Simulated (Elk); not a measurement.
# Cost against accuracy in the optics of TaC

Settings are changed, step by step, from a base run on TaC. The cell comes from an older database entry, whose edges can differ from later determinations, mostly by under a per cent.

Program: Elk 11.2.3 (patched build). Level of theory: DFT, LDA, all-electron APW+lo, Dirac cores, scalar-relativistic bands, independent-particle optical response without local fields. Results are calculated unless marked as measured.

The database entry behind the starting cell differs from later determinations by our own check (0.1 to 0.3 % short, probably kX units), so it need not match the best structure at ambient conditions.

### Step 1. Starting point

The structure is cubic, space group Fm-3m (No. 225). The conventional cell has a = 4.446 Å, b = 4.446 Å, c = 4.446 Å, α = 90.00°, β = 90.00°, γ = 90.00°. Nearest to Ta lie 6 C at 2.22 Å. C has 6 Ta at 2.22 Å nearest. Farther neighbours are not listed.

### Step 2. Ground state

First the ground state: is it a metal or has it a gap?

This step: DFT, LDA, all-electron APW+lo, Dirac cores, scalar-relativistic bands, ground state (Elk 11.2.3 (patched build)).

elk.in

```
tasks
  0
  120

xctype
  3

nempty
  12

lorbcnd
  .true.

rgkmax
  7.0

swidth
  0.0018375

maxscl
  100

epsengy
  1e-05

sppath
  './'

avec
  0.000000000000 4.200861175043 4.200861175043
  4.200861175043 0.000000000000 4.200861175043
  4.200861175043 4.200861175043 0.000000000000

atoms
  2
  'Ta.in'
  1
  0.000000000000 0.000000000000 0.000000000000   0.000 0.000 0.000
  'C.in'
  1
  0.500000000000 0.500000000000 0.500000000000   0.000 0.000 0.000

ngridk
  12 12 12
```

Run with:

```sh
$ OMP_NUM_THREADS=4 elk
```

Numbers of over 12 decimals in the logs are rounded to 6 here.

Log:

```text
┌─────────────────────────┐
│ Elk code version 11.2.3 │
└─────────────────────────┘

All units are atomic (Hartree, Bohr, etc.)

┌─────────────────────────────────────────────────┐
│ Ground-state run starting from atomic densities │
└─────────────────────────────────────────────────┘

Lattice vectors :
   0.000000000       4.200861175       4.200861175
   4.200861175       0.000000000       4.200861175
   4.200861175       4.200861175       0.000000000

Reciprocal lattice vectors :
 -0.7478449115      0.7478449115      0.7478449115
[...]
Charges :
 core                        :    48.00000000
 valence                     :    31.00000000
 interstitial                :    2.998679195
 muffin-tins (core leakage)
  species : 1 (Ta)
   atom 1                    :    71.15478922     ( -0.3422028399E-05)
  species : 2 (C)
   atom 1                    :    4.846531589     (  0.1470749204E-04)
 total in muffin-tins        :    76.00132080
 total calculated charge     :    78.99989277
 total charge                :    79.00000000
 error                       :   0.1072302632E-03

┌──────────────────────────────┐
│ Self-consistent loop stopped │
└──────────────────────────────┘

Wrote STATE.OUT
[key lines of the parts left out:]
total energy                :     -15654.766680389
```

It took 10 s on 4 threads of Arm Neoverse V1, shared host; peak memory 0.07 GiB; 33 s of CPU time.

Numbers from this step:

| Quantity | Value |
| --- | --- |
| total energy | -15655 Ha |
| Fermi energy | 14.17 eV |
| DOS at the Fermi level | 0.9695 states/eV/cell |

There are states at the Fermi level within the smearing, so the occupations stay smeared and the carriers get a Drude term.

### Step 3. Independent particles

The spectrum is a sum over vertical transitions between filled and empty bands at the fixed density, so many empty bands are needed.

This step: DFT, LDA, all-electron APW+lo, Dirac cores, scalar-relativistic bands, independent-particle optical response without local fields (Elk 11.2.3 (patched build)).

elk.in, as its differences from that of step 2:

```diff
@@ -1,4 +1,9 @@
 tasks
-  0
-  120
+  121
+
+optcomp
+  1 1
+
+intraband
+  .true.
 
@@ -17,9 +22,7 @@
 swidth
-  0.0018375
+  0.0055124
 
-maxscl
-  100
-
-epsengy
-  1e-05
+wplot
+  400 100 0
+  0.0 0.58799
```

Run with:

```sh
$ OMP_NUM_THREADS=4 elk
```

Log:

```text
┌─────────────────────────────────┐
│ Elk code version 11.2.3 started │
└─────────────────────────────────┘

┌────────────────────┐
│ Current task : 121 │
└────────────────────┘
Info(checkmt): changed muffin-tin radius of species 1 (Ta) from   2.8000 to   2.5266
Info(checkmt): changed muffin-tin radius of species 2 (C) from   1.8000 to   1.6243

Info(dielectric):
 dielectric tensor written to EPSILON_ij.OUT
 optical conductivity written to SIGMA_ij.OUT
 plasma frequency written to PLASMA_ij.OUT
 for components
  i = 1, j = 1

┌──────────────────┐
│ Elk code stopped │
└──────────────────┘
```

Elapsed: 2.5 s, on 4 threads; peak memory 0.02 GiB.

Numbers from this step:

| Property | Result |
| --- | --- |
| Drude plasma energy, first axis | 8.386 eV |

The Im ε, E ∥ x has structure finer than the step of the table below, so its rows give means over 0.5 eV, whole bins alone (the curve runs from 0.32 to 16.0 eV). Peaks (eV: height): 1.72: 13.4, 4.68: 15.7, 5.32: 16.0.

Sum at mesh points, not converged in k. Table of Im ε, E ∥ x by photon energy; means over each step:

| photon energy (eV) | Im ε, E ∥ x |
| --- | --- |
| 1.0 | 21.2 |
| 1.5 | 11.7 |
| 2.0 | 10.4 |
| 2.5 | 6.79 |
| 3.0 | 7.67 |
| 3.5 | 7.31 |
| 4.0 | 11.0 |
| 4.5 | 14.6 |
| 5.0 | 13.4 |
| 5.5 | 12.9 |
| 6.0 | 9.87 |
| 6.5 | 9.78 |
| 7.0 | 9.43 |
| 7.5 | 7.40 |
| 8.0 | 7.22 |
| 8.5 | 8.00 |
| 9.0 | 6.95 |
| 9.5 | 4.83 |
| 10.0 | 5.45 |
| 10.5 | 4.81 |
| 11.0 | 3.85 |
| 11.5 | 4.90 |
| 12.0 | 4.99 |
| 12.5 | 4.28 |
| 13.0 | 3.32 |
| 13.5 | 2.71 |
| 14.0 | 2.40 |
| 14.5 | 2.20 |
| 15.0 | 1.73 |
| 15.5 | 1.37 |

### Step 4. Ground state with PBE

The potential changes, so the ground state is converged anew from the last density.

This step: DFT, PBE, all-electron APW+lo, Dirac cores, scalar-relativistic bands, ground state (Elk 11.2.3 (patched build)).

elk.in, as its differences from that of step 3:

```diff
@@ -1,12 +1,7 @@
 tasks
-  121
-
-optcomp
-  1 1
-
-intraband
-  .true.
+  1
+  120
 
 xctype
-  3
+  20
 
@@ -22,7 +17,9 @@
 swidth
-  0.0055124
+  0.0018375
 
-wplot
-  400 100 0
-  0.0 0.58799
+maxscl
+  100
+
+epsengy
+  1e-05
```

Run with:

```sh
$ OMP_NUM_THREADS=4 elk
```

Log:

```text
ar             :     -1520.6638333590
 electron-nuclear            :     -36089.868622831
 Hartree                     :      4704.6658021195
 Madelung                    :     -19549.990061484
 xc potential                :     -419.06473226147
 exchange                    :     -318.31028526326
 correlation                 :     -4.653837
 electron entropic           :    -0.27725463504372E-03
 total energy                :     -15661.287055787

Density of states at Fermi energy :    26.38362195
 (states/Hartree/unit cell)

[...]
Charges :
 core                        :    48.00000000
 valence                     :    31.00000000
 interstitial                :    3.018359726
 muffin-tins (core leakage)
  species : 1 (Ta)
   atom 1                    :    71.11915451     (  0.1180319643E-05)
  species : 2 (C)
   atom 1                    :    4.862485768     (  0.1717837781E-04)
 total in muffin-tins        :    75.98164027
 total calculated charge     :    78.99987701
 total charge                :    79.00000000
 error                       :   0.1229871610E-03

┌──────────────────────────────┐
│ Self-consistent loop stopped │
└──────────────────────────────┘

Wrote STATE.OUT
[key lines of the parts left out:]
total energy                :     -15664.261191694
```

It took 14 s on 4 threads; peak memory 0.08 GiB; 42 s of CPU time.

This step gave:

- total energy: -15664 Ha
- Fermi energy: 14.53 eV
- DOS at the Fermi level: 0.9699 states/eV/cell

### Step 5. Functional PBE

Another local or semilocal functional on the same cell shows how much of the result is the choice of functional.

This step: DFT, PBE, all-electron APW+lo, Dirac cores, scalar-relativistic bands, independent-particle optical response without local fields (Elk 11.2.3 (patched build)).

elk.in, as its differences from that of step 4:

```diff
@@ -1,4 +1,9 @@
 tasks
-  1
-  120
+  121
+
+optcomp
+  1 1
+
+intraband
+  .true.
 
@@ -17,9 +22,7 @@
 swidth
-  0.0018375
+  0.0055124
 
-maxscl
-  100
-
-epsengy
-  1e-05
+wplot
+  400 100 0
+  0.0 0.58799
```

Run with:

```sh
$ OMP_NUM_THREADS=4 elk
```

Log:

```text
┌─────────────────────────────────┐
│ Elk code version 11.2.3 started │
└─────────────────────────────────┘

Info(readinput): the functional depends on the density's gradient
 muffin-tin radial points multiplied by    2.00000
 (not where nrmtscf is given)

┌────────────────────┐
│ Current task : 121 │
└────────────────────┘
Info(checkmt): changed muffin-tin radius of species 1 (Ta) from   2.8000 to   2.5266
Info(checkmt): changed muffin-tin radius of species 2 (C) from   1.8000 to   1.6243

Info(dielectric):
 dielectric tensor written to EPSILON_ij.OUT
 optical conductivity written to SIGMA_ij.OUT
 plasma frequency written to PLASMA_ij.OUT
 for components
  i = 1, j = 1

┌──────────────────┐
│ Elk code stopped │
└──────────────────┘
```

Run time: 2.7 s. Hardware: 4 threads; peak memory 0.02 GiB.

This step gave:

| Quantity | Value |
| --- | --- |
| Drude plasma energy, first axis | 8.442 eV |

The Im ε has structure finer than the step of the table below, so its rows give means over 0.5 eV, whole bins alone (the curve runs from 0.32 to 16.0 eV). Peaks (eV: height): base run 1.72: 13.4, 4.68: 15.7, 5.32: 16.0; functional PBE 1.68: 14.4, 2.84: 8.62, 4.72: 15.3, 5.36: 15.6.

The runs together. Table of Im ε by photon energy; means over each step:

| photon energy (eV) | base run | functional PBE |
| --- | --- | --- |
| 1.0 | 21.2 | 20.5 |
| 1.5 | 11.7 | 12.7 |
| 2.0 | 10.4 | 9.86 |
| 2.5 | 6.79 | 6.32 |
| 3.0 | 7.67 | 7.42 |
| 3.5 | 7.31 | 7.14 |
| 4.0 | 11.0 | 9.69 |
| 4.5 | 14.6 | 14.4 |
| 5.0 | 13.4 | 13.2 |
| 5.5 | 12.9 | 13.1 |
| 6.0 | 9.87 | 9.70 |
| 6.5 | 9.78 | 9.70 |
| 7.0 | 9.43 | 9.24 |
| 7.5 | 7.40 | 7.70 |
| 8.0 | 7.22 | 7.11 |
| 8.5 | 8.00 | 7.41 |
| 9.0 | 6.95 | 7.58 |
| 9.5 | 4.83 | 4.96 |
| 10.0 | 5.45 | 5.31 |
| 10.5 | 4.81 | 5.00 |
| 11.0 | 3.85 | 3.93 |
| 11.5 | 4.90 | 4.74 |
| 12.0 | 4.99 | 5.11 |
| 12.5 | 4.28 | 4.49 |
| 13.0 | 3.32 | 3.18 |
| 13.5 | 2.71 | 2.83 |
| 14.0 | 2.40 | 2.25 |
| 14.5 | 2.20 | 2.15 |
| 15.0 | 1.73 | 1.84 |
| 15.5 | 1.37 | 1.51 |

The Drude plasma energy along the first axis goes from 8.39 to 8.44 eV, at 1.3 times the base run's time with the bands' step included (this step alone took 2.7 s, against 2.5 s).

### Step 6. Ground state with TB-mBJ

This step: DFT, mBJ, all-electron APW+lo, Dirac cores, scalar-relativistic bands, ground state (Elk 11.2.3 (patched build)).

elk.in, as its differences from that of step 5:

```diff
@@ -1,12 +1,10 @@
 tasks
-  121
-
-optcomp
-  1 1
-
-intraband
-  .true.
+  1
+  120
 
 xctype
-  20
+  100 208 12
+
+metagga
+  .true.
 
@@ -22,7 +20,9 @@
 swidth
-  0.0055124
+  0.0018375
 
-wplot
-  400 100 0
-  0.0 0.58799
+maxscl
+  100
+
+epsengy
+  1e-05
```

Run with:

```sh
$ OMP_NUM_THREADS=4 elk
```

Log:

```text
748228208
 Madelung                    :     -19558.111473198
 xc potential                :     -429.33468730730
 exchange                    :      0.000000
 correlation                 :      0.000000
 electron entropic           :    -0.27542544137005E-03
 total energy                :     -15334.594308030

Density of states at Fermi energy :    26.39995127
 (states/Hartree/unit cell)

Estimated indirect band gap :   0.2431537352E-03
 from k-point 55 to k-point 68
Estimated direct band gap   :   0.3180180147E-01
 at k-point 2

[...]
valence                     :    31.00000000
 interstitial                :    3.055596013
 muffin-tins (core leakage)
  species : 1 (Ta)
   atom 1                    :    71.05742253     (  0.1343434562E-05)
  species : 2 (C)
   atom 1                    :    4.886981458     (  0.1472025707E-04)
 total in muffin-tins        :    75.94440399
 total calculated charge     :    78.99995953
 total charge                :    79.00000000
 error                       :   0.4046949203E-04

Tran-Blaha '09 constant c :    1.215659760

┌──────────────────────────────┐
│ Self-consistent loop stopped │
└──────────────────────────────┘

Wrote STATE.OUT
[key lines of the parts left out:]
total energy                :     -15340.914883734
```

It took 51 s on 4 threads; peak memory 0.17 GiB; 2.7 min of CPU time.

Read-outs, printed or worked out from the files:

| Item | Value |
| --- | --- |
| Fermi energy | 14.94 eV |
| DOS at the Fermi level | 0.9459 states/eV/cell |

### Step 7. Functional TB-mBJ

TB-mBJ opens gaps towards measured values at semilocal cost, and tends to narrow the bands.

This step: DFT, mBJ, all-electron APW+lo, Dirac cores, scalar-relativistic bands, independent-particle optical response without local fields (Elk 11.2.3 (patched build)).

elk.in, as its differences from that of step 6:

```diff
@@ -1,4 +1,9 @@
 tasks
-  1
-  120
+  121
+
+optcomp
+  1 1
+
+intraband
+  .true.
 
@@ -20,9 +25,7 @@
 swidth
-  0.0018375
+  0.0055124
 
-maxscl
-  100
-
-epsengy
-  1e-05
+wplot
+  400 100 0
+  0.0 0.58799
```

Run with:

```sh
$ OMP_NUM_THREADS=4 elk
```

Log:

```text
┌─────────────────────────────────┐
│ Elk code version 11.2.3 started │
└─────────────────────────────────┘

Info(readinput): parameters set by metagga option
 lmaxi : 2
 gmaxvr :    16.00000000
 nrmtscf :    3.000000000
 msmgmt : 4
 epspot :    1000000.000
 epsengy :   0.1000000000E-05
 rminall :   0.1000000000E-04

┌────────────────────┐
│ Current task : 121 │
└────────────────────┘
Info(checkmt): changed muffin-tin radius of species 1 (Ta) from   2.8000 to   2.5266
Info(checkmt): changed muffin-tin radius of species 2 (C) from   1.8000 to   1.6243

Info(dielectric):
 dielectric tensor written to EPSILON_ij.OUT
 optical conductivity written to SIGMA_ij.OUT
 plasma frequency written to PLASMA_ij.OUT
 for components
  i = 1, j = 1

┌──────────────────┐
│ Elk code stopped │
└──────────────────┘
```

Wall time 2.9 s (4 threads); peak memory 0.03 GiB; 11 s of CPU time.

Numbers from this step:

```
Drude plasma energy, first axis : 8.667 eV
```

TB-mBJ gaps from this build of Elk lie 0.1 to 0.25 eV off published all-electron values in test cases.

The Im ε has structure finer than the step of the table below, so its rows give means over 0.5 eV, whole bins alone (the curve runs from 0.32 to 16.0 eV). Peaks (eV: height): base run 1.72: 13.4, 4.68: 15.7, 5.32: 16.0; functional TB-mBJ 4.56: 14.6, 5.48: 12.8, 6.80: 9.88, 7.48: 10.0, 9.12: 9.07, 10.44: 6.05.

The runs together. The Im ε by photon energy; means over each step:

| photon energy (eV) | base run | functional TB-mBJ |
| --- | --- | --- |
| 1.0 | 21.2 | 22.3 |
| 1.5 | 11.7 | 14.4 |
| 2.0 | 10.4 | 8.14 |
| 2.5 | 6.79 | 5.44 |
| 3.0 | 7.67 | 6.71 |
| 3.5 | 7.31 | 6.63 |
| 4.0 | 11.0 | 8.72 |
| 4.5 | 14.6 | 13.8 |
| 5.0 | 13.4 | 11.9 |
| 5.5 | 12.9 | 11.7 |
| 6.0 | 9.87 | 9.41 |
| 6.5 | 9.78 | 8.60 |
| 7.0 | 9.43 | 8.87 |
| 7.5 | 7.40 | 8.88 |
| 8.0 | 7.22 | 7.19 |
| 8.5 | 8.00 | 7.05 |
| 9.0 | 6.95 | 8.19 |
| 9.5 | 4.83 | 5.94 |
| 10.0 | 5.45 | 4.62 |
| 10.5 | 4.81 | 5.35 |
| 11.0 | 3.85 | 4.23 |
| 11.5 | 4.90 | 4.42 |
| 12.0 | 4.99 | 4.46 |
| 12.5 | 4.28 | 4.46 |
| 13.0 | 3.32 | 3.70 |
| 13.5 | 2.71 | 2.61 |
| 14.0 | 2.40 | 2.48 |
| 14.5 | 2.20 | 1.90 |
| 15.0 | 1.73 | 2.17 |
| 15.5 | 1.37 | 1.81 |

The Drude plasma energy along the first axis goes from 8.39 to 8.67 eV, at 4.2 times the base run's time with the bands' step included (this step alone took 2.9 s, against 2.5 s).

(Part 1 of 2 ends here.)

[Machine, clock and banner lines and Python warnings are left out of the logs.]

[Logs are printed without paths, hosts, clocks, repeated set-up lines and the standing remarks that a program may print on its own settings, such as how far it seeks lower states.]

[Hosts, paths, dates, database ids (printed as entryN), source tags and the programs' standing remarks are cut or masked in the printed files.]
